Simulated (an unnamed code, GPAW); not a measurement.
# Energy-loss spectra of TlSe (model structure) at finite momentum

What would EELS show for TlSe (model structure) at finite q? The cell was made here by substitution or stacking, whether or not such a phase is known. The cell is first relaxed with the unnamed code.

Calculated with GPAW 26.7.0; DFT, revPBE, plane-wave PAW (GPAW data sets), scalar-relativistic, RPA, finite momentum transfer.

### 1. The structure

The cell holds 4 atoms: 2 Tl and 2 Se. Cell: a = 4.041 Å, b = 4.041 Å, c = 34.626 Å, α = 90.0°, β = 90.0°, γ = 60.0°. All In replaced by Tl in a single layer of InSe. Vacuum lies along c. The height across the vacuum is the one that the program set for its solve, not the one typed.

### 2. Relaxation

The structure was built or cut out here, so it is relaxed before any spectrum is computed.

This step: DFT, revPBE, plane-wave PAW, default files, scalar-relativistic, relaxation (unnamed code).

input.yaml reads:

```yaml
crystal:
  lattice:
    - [4.0412213765, -2.9e-09, 0.0]
    - [2.0206106908, 3.4998003729, 0.0]
    - [0.0, 0.0, 21.357712]
  atoms:
    - { symbol: Tl, position: [0.6666666667, 0.6666666667, 0.43336588] }
    - { symbol: Tl, position: [0.6666666667, 0.6666666667, 0.56679382] }
    - { symbol: Se, position: [0.0, 0.0, 0.62672062] }
    - { symbol: Se, position: [0.0, 0.0, 0.37327938] }
  periodic: [true, true, false]
kpoints:
  mp_grid: { grid: [6, 6, 1] }
scf:
  occupations: { method: fermi_dirac, width: 0.05 }
hamiltonian:
  xc: revpbe
output:
  forces: true
  stress: true
relax:
  f_tol: 0.02
  max_steps: 50
  cell: {}
```

Started as:

```bash
$ dft run input.yaml --threads 1 --pin off --max-ram 4096MiB --backend cpu --events-out ev --progress --plain --runs-dir out
```

Numbers of over 12 decimals in the logs are rounded to 6 here.

The log of the run:

```text
[...]
F+E_penalty+E_count = -33857.24183894 eV   max|allowed force component| = 1.029e-3 eV/Å   (the final SCF, on the basis selected at the relaxed cell)
  cell:  # Å, volume = 558.2043 Å³
    - [4.314506, -3.1198572447290326e-9, 0]
    - [2.157253, 3.736471, 0]
    - [0, 0, 34.625850]
  atoms:
    - { symbol: Tl, position: [0.666667, 0.666667, 0.265755] }
    - { symbol: Tl, position: [0.666667, 0.666667, 0.351108] }
    - { symbol: Se, position: [0, 0, 0.387678] }
    - { symbol: Se, position: [0, 0, 0.229185] }
[key lines of the parts left out:]
SCF converged after 11 iterations
Free energy (F): -33857.241839 eV
Fermi energy:    -5.554514 eV
P = ½ c Tr σ = 0.0249 N/m
```

Elapsed: 55 s, on 1 thread of Arm Neoverse V2, shared host; peak memory 0.59 GiB.

With the open boundary the program solves in a cell lengthened to 34.6 Å along the normal; volumes below are of that cell.

Step by step:

| step | energy less that of the first step (eV) | largest force component (eV/Å) | volume (Å³) |
| --- | --- | --- | --- |
| 1 | 0.0000 | 0.8852 | 489.73 |
| 2 | -0.1798 | 0.7559 | 511.67 |
| 3 | -0.2852 | 0.1562 | 535.45 |
| 4 | -0.3127 | 0.0347 | 551.87 |
| 5 | -0.3141 | 0.0005 | 558.20 |
| 6* | -0.3167 | 0.0010 | 558.20 |

Relaxation steps marked * repeat the geometry before them on a plane-wave basis chosen anew for their cell, so energy and pressure can jump there.

The run keeps the 6 symmetry operations that it works with, so distortions that break them were not tested.

| cell as run | before | after | change |
| --- | --- | --- | --- |
| a (Å) | 4.041 | 4.315 | +6.8 % |
| b (Å) | 4.041 | 4.315 | +6.8 % |

The atoms that moved most (Å, along periodic axes as changes of fractional coordinates times the final cell, across vacuum about the mean position):

| atom | dx | dy | dz | length |
| --- | --- | --- | --- | --- |
| Tl1 | 0.000 | 0.000 | -0.054 | 0.054 |
| Tl2 | 0.000 | 0.000 | 0.052 | 0.052 |
| Se3 | 0.000 | 0.000 | 0.038 | 0.038 |
| Se4 | 0.000 | 0.000 | -0.037 | 0.037 |

Final coordinates:

```xyz
4
Lattice="4.3145 0.0000 0.0000 2.1573 3.7365 0.0000 0.0000 0.0000 34.6259" Properties=species:S:1:pos:R:3
Tl    4.3145    2.4910    9.2020
Tl    4.3145    2.4910   12.1574
Se    0.0000    0.0000   13.4237
Se    0.0000    0.0000    7.9357
```

The relaxation ends with a largest force component of 0.0010 eV/Å.

### 3. Ground state

First the ground state: is it a metal or has it a gap?

This step: DFT, revPBE, plane-wave PAW (GPAW data sets), scalar-relativistic, ground state (GPAW 26.7.0).

The cell differs from the one that the last finished run ended in (c 34.626 → 21.358 Å).

gs.py reads:

```python
from ase import Atoms
from ase.dft.bandgap import bandgap
from gpaw import GPAW, PW, FermiDirac

atoms = Atoms(['Tl', 'Tl', 'Se', 'Se'],
              cell=[[4.314505551705, -0.000000003138, 0.000000000000],
                    [2.157252778570, 3.736471410977, 0.000000000000],
                    [0.000000000000, 0.000000000000, 21.357712000000]],
              scaled_positions=[[0.666666666667, 0.666666666667, 0.430810984750],
                                [0.666666666667, 0.666666666667, 0.569189015250],
                                [0.000000000000, 1.000000000000, 0.628477284500],
                                [0.000000000000, 0.000000000000, 0.371522715500]],
              pbc=[True, True, False])
atoms.calc = GPAW(mode=PW(500), xc='revPBE', kpts={'size': (6, 6, 1), 'gamma': True},
                  occupations=FermiDirac(0.05), maxiter=150, txt='gs.txt')
print('energy (eV)', atoms.get_potential_energy())
print('Fermi level (eV)', atoms.calc.get_fermi_level())
print('valence electrons', atoms.calc.get_number_of_electrons())
print('gap (eV)', bandgap(atoms.calc, output=None)[0])
print('direct gap (eV)', bandgap(atoms.calc, direct=True, output=None)[0])
atoms.calc.write('gs.gpw')
```

Started as:

```bash
$ OMP_NUM_THREADS=1 python gs.py
```

The log of the run:

```text
__  _  _
 | _ |_)|_||  |
 |__||  | ||/\| - 26.7.0

Versions:
  Python: 3.12.14
  ASE:    3.29.0
  Numpy:  2.5.5
  Scipy:  1.18.1
  Libxc:  7.0.0

Input parameters:
  mode=PW(ecut=500.0),
  kpts=MonkhorstPack(size=(6, 6, 1), gamma=True),
  maxiter=150,
  occupations=Occupations(name='fermi-dirac', width=0.05, fixmagmom=False),
  xc=XC(name='revPBE')

Diagonalizing LCAO Hamiltonian
Converting LCAO to pw mode

[...]
|         24 |         3.679 |     0.000 |
|         25 |         3.679 |     0.000 |

Gap: 0.396 eV
Transition (v -> c):
  (s=0, k=1, n=18, [0.17, 0.17, 0.00]) -> (s=0, k=0, n=19, [0.00, 0.00, 0.00])
Direct/indirect transitions are different
Direct gap: 0.475 eV
Transition at: (s=0, k=0, n=18, [0.00, 0.00, 0.00])
vacuum-level: 3.627  # V

--- standard output ---
energy (eV) -11.694082
Fermi level (eV) -1.925650
valence electrons 38.0
gap (eV) 0.396249
direct gap (eV) 0.474672
[key lines of the parts left out:]
Converged in 10 steps
Free energy:     -11.694734
dipole moment: (-43.975949, -25.389526, 0.000175)  # |e|*Ang
```

Read-outs, printed or worked out from the files:

| Item | Value |
| --- | --- |
| energy | -11.69 eV |
| Fermi energy | -1.926 eV |
| gap on the k-mesh | 0.3962 eV |
| direct gap on the mesh | 0.4747 eV |
| electrons | 38 |

There is a gap, 0.40 eV on this mesh (points off the mesh can give less).

### 4. Bands for the response

At the fixed density, many empty bands are solved on the mesh of the response, since the spectrum sums over them.

This step: DFT, revPBE, plane-wave PAW (GPAW data sets), scalar-relativistic, bands at fixed density (GPAW 26.7.0).

nscf.py reads:

```python
from ase.dft.bandgap import bandgap
from gpaw import GPAW, FermiDirac

calc = GPAW('gs.gpw').fixed_density(kpts={'size': (18, 18, 1), 'gamma': True}, nbands=78, convergence={'bands': 72},
                                    occupations=FermiDirac(0.001), txt='nscf.txt')
print('gap (eV)', bandgap(calc, output=None)[0])
print('direct gap (eV)', bandgap(calc, direct=True, output=None)[0])
print('top band over the Fermi level (eV)', min(calc.get_eigenvalues(kpt=k)[71] for k in range(len(calc.get_ibz_k_points()))) - calc.get_fermi_level())
calc.write('full.gpw', mode='all')
```

Started as:

```bash
$ OMP_NUM_THREADS=1 python nscf.py
```

The log of the run:

```text
Diagonalizing LCAO Hamiltonian
Converting LCAO to pw mode
convergence criteria:
- Maximum integral of absolute [eigenst]ate change: 4e-08 eV^2 / valence electron
maximum number of iterations: 150

SCF iterations
|iter     |      energy | eigst |  dens |
|iter:   1||             | +3.55 |       |
|iter:   2||             | +2.17 |       |
|iter:   3||             | +1.35 |       |
[...]
|iter:  20||             | -6.85 |       |
|iter:  21||             | -7.21 |       |
|iter:  22||             | -7.51c|       |
SCF steps: 22
  __  _  _
 | _ |_)|_||  |
 |__||  | ||/\| - 26.7.0

Versions:
  Python: 3.12.14
  ASE:    3.29.0
  Numpy:  2.5.5
  Scipy:  1.18.1
  Libxc:  7.0.0

Input parameters:
  mode=PW(ecut=500.0),
  convergence={'bands': 72},
  gpts=array([ 24,  24, 112]),
  kpts=MonkhorstPack(size=(18, 18, 1), gamma=True),
  maxiter=150,
  nbands=78,
  occupations=Occupations(name='fermi-dirac', width=0.001, fixmagmom=False),
  parallel={},
  xc=XC(name='revPBE')

--- standard output ---
gap (eV) 0.382035
direct gap (eV) 0.474672
top band over the Fermi level (eV) 17.274821
```

Read-outs, printed or worked out from the files:

* gap on the k-mesh: 0.3820 eV

### 5. Loss at finite momentum

The inverse dielectric function at finite momentum is what electrons and inelastic X-rays measure.

This step: DFT, revPBE, plane-wave PAW (GPAW data sets), scalar-relativistic, RPA, finite momentum transfer (GPAW 26.7.0).

eels.py reads:

```python
import numpy as np
from gpaw.response.df import DielectricFunction

df = DielectricFunction('full.gpw', frequencies={'type': 'nonlinear', 'domega0': 0.03, 'omega2': 8},
                        ecut=50,
                        eta=0.05,
                        nbands=72,
                        truncation='2D',
                        txt='df.txt')
for i, q_c in enumerate([[0.0555555556, 0.0555555556, 0.0000000000], [0.1111111111, 0.1111111111, 0.0000000000], [0.2222222222, 0.2222222222, 0.0000000000], [0.3333333333, 0.3333333333, 0.0000000000], [0.5000000000, 0.5000000000, 0.0000000000]]):
    df.get_eels_spectrum(xc='RPA', q_c=np.array(q_c), filename=f'eels_{i}.csv')
```

Started as:

```bash
$ OMP_NUM_THREADS=1 python eels.py
```

The log of the run:

```text
Using integrator: PointIntegrator
NonLinearFrequencyDescriptor(from 0.000 to 32.111 eV, 403 points)
Nonperiodic BCs:  [False False  True]
Using integrator: PointIntegrator
NonLinearFrequencyDescriptor(from 0.000 to 32.111 eV, 403 points)
Nonperiodic BCs:  [False False  True]

Calculating chi0 body with:
    Ground state adapter containing:
    Number of spins: 1
    Number of kpoints: 324
    Number of irreducible kpoints: 37
    Number of completely occupied states: 19
    Number of partially occupied states: 19

    Linear response parametrization:
    q_c: [0.0555555556, 0.0555555556, 0.0]
    Number of frequency points: 403
    Planewave cutoff: 50.0
    Number of bands: 72
    Number of planewaves: 293
    Broadening (eta): 0.05

Integrating chi0 body.

Symmetries of q_c:
    Direct symmetries (Uq -> q): 4
    Indirect symmetries (TUq -> q): 0
In total 4 allowed symmetries.

171 groups of equivalent kpoints. 47.222222% reduction.

Integral kind: spectral function
```

Read-outs, printed or worked out from the files:

```
centre of weight of the strongest loss peak in the window : 7.632 eV
```

The loss function −Im 1/ε(q,E) has structure finer than the step of the table below, so its rows give means over 0.5 eV, whole bins alone (the curve runs from 0 to 17.2 eV). Peaks (eV: height): q = 0.09 Å⁻¹ 4.42: 0.990, 5.42: 0.820, 7.73: 2.11, 9.82: 1.18; q = 0.19 Å⁻¹ 7.91: 1.13, 10.03: 0.983, 12.34: 0.845, 15.93: 0.604; q = 0.37 Å⁻¹ 8.03: 0.585, 10.17: 0.608, 12.42: 0.703, 16.03: 0.586; q = 0.56 Å⁻¹ 3.72: 0.280, 7.27: 0.384, 12.67: 0.506, 16.03: 0.500; q = 0.84 Å⁻¹ 3.85: 0.295, 10.59: 0.258, 12.50: 0.288, 16.13: 0.386.

The momentum lies along (0.87, 0.50, 0.00); shown as far as the bands summed reach, 17 eV; for a sheet the height is as the program scales it. Loss function −Im 1/ε(q,E) against energy loss; means over each step:

| energy loss (eV) | q = 0.09 Å⁻¹ | q = 0.19 Å⁻¹ | q = 0.37 Å⁻¹ | q = 0.56 Å⁻¹ | q = 0.84 Å⁻¹ |
| --- | --- | --- | --- | --- | --- |
| 0.5 | 0.00343 | 0.00128 | 5.1e-4 | 3.4e-4 | 2.3e-4 |
| 1.0 | 0.0548 | 0.00757 | 0.00122 | 7.5e-4 | 5.0e-4 |
| 1.5 | 0.115 | 0.0527 | 0.00464 | 0.00160 | 0.00129 |
| 2.0 | 0.0955 | 0.0493 | 0.0261 | 0.00772 | 0.00435 |
| 2.5 | 0.177 | 0.0709 | 0.0353 | 0.0237 | 0.0147 |
| 3.0 | 0.499 | 0.222 | 0.0987 | 0.0662 | 0.0393 |
| 3.5 | 0.426 | 0.254 | 0.195 | 0.147 | 0.0780 |
| 4.0 | 0.376 | 0.162 | 0.115 | 0.140 | 0.126 |
| 4.5 | 0.663 | 0.301 | 0.109 | 0.0652 | 0.0596 |
| 5.0 | 0.553 | 0.289 | 0.162 | 0.0959 | 0.0607 |
| 5.5 | 0.629 | 0.329 | 0.176 | 0.111 | 0.0675 |
| 6.0 | 0.691 | 0.307 | 0.190 | 0.147 | 0.0838 |
| 6.5 | 0.873 | 0.415 | 0.218 | 0.172 | 0.115 |
| 7.0 | 1.30 | 0.535 | 0.321 | 0.252 | 0.174 |
| 7.5 | 1.91 | 0.879 | 0.401 | 0.295 | 0.190 |
| 8.0 | 1.57 | 1.09 | 0.539 | 0.283 | 0.166 |
| 8.5 | 1.08 | 0.903 | 0.450 | 0.300 | 0.163 |
| 9.0 | 0.847 | 0.751 | 0.442 | 0.289 | 0.209 |
| 9.5 | 0.926 | 0.726 | 0.440 | 0.319 | 0.210 |
| 10.0 | 0.994 | 0.934 | 0.519 | 0.337 | 0.220 |
| 10.5 | 0.760 | 0.792 | 0.567 | 0.363 | 0.233 |
| 11.0 | 0.635 | 0.736 | 0.536 | 0.374 | 0.214 |
| 11.5 | 0.562 | 0.632 | 0.524 | 0.375 | 0.251 |
| 12.0 | 0.661 | 0.678 | 0.564 | 0.432 | 0.271 |
| 12.5 | 0.558 | 0.734 | 0.660 | 0.494 | 0.286 |
| 13.0 | 0.329 | 0.464 | 0.561 | 0.467 | 0.257 |
| 13.5 | 0.286 | 0.356 | 0.406 | 0.359 | 0.222 |
| 14.0 | 0.308 | 0.359 | 0.387 | 0.324 | 0.216 |
| 14.5 | 0.289 | 0.324 | 0.363 | 0.340 | 0.240 |
| 15.0 | 0.334 | 0.348 | 0.355 | 0.365 | 0.307 |
| 15.5 | 0.373 | 0.378 | 0.371 | 0.357 | 0.307 |
| 16.0 | 0.432 | 0.498 | 0.509 | 0.457 | 0.363 |
| 16.5 | 0.275 | 0.329 | 0.389 | 0.405 | 0.365 |

### 6. Results

- centre of weight of the strongest loss peak in the window (loss at finite momentum, q = 0.09 per Å): 7.63 eV

At q = 0.09 Å⁻¹ the loss function has distinct maxima near 4.4 eV, 5.4 eV, 7.7 eV and 9.8 eV. Heights and fine structure depend on the k-mesh and the broadening typed. Spin-orbit coupling is left out although heavy atoms are present. The window ends at 17 eV, and stronger loss can lie above it. Excitons are missing, and the revPBE gap shifts the onset of loss. Besides steps told in other documents, this task had 1 step that the program refused or didn't finish and 2 steps that ran out of time; those not told in a step above aren't shown.

[Machine, clock and banner lines and Python warnings are left out of the logs.]

[Logs are printed without paths, hosts, clocks, repeated set-up lines and the standing remarks that a program may print on its own settings, such as how far it seeks lower states.]

[Hosts, paths, dates, database ids (printed as entryN), source tags and the programs' standing remarks are cut or masked in the printed files.]
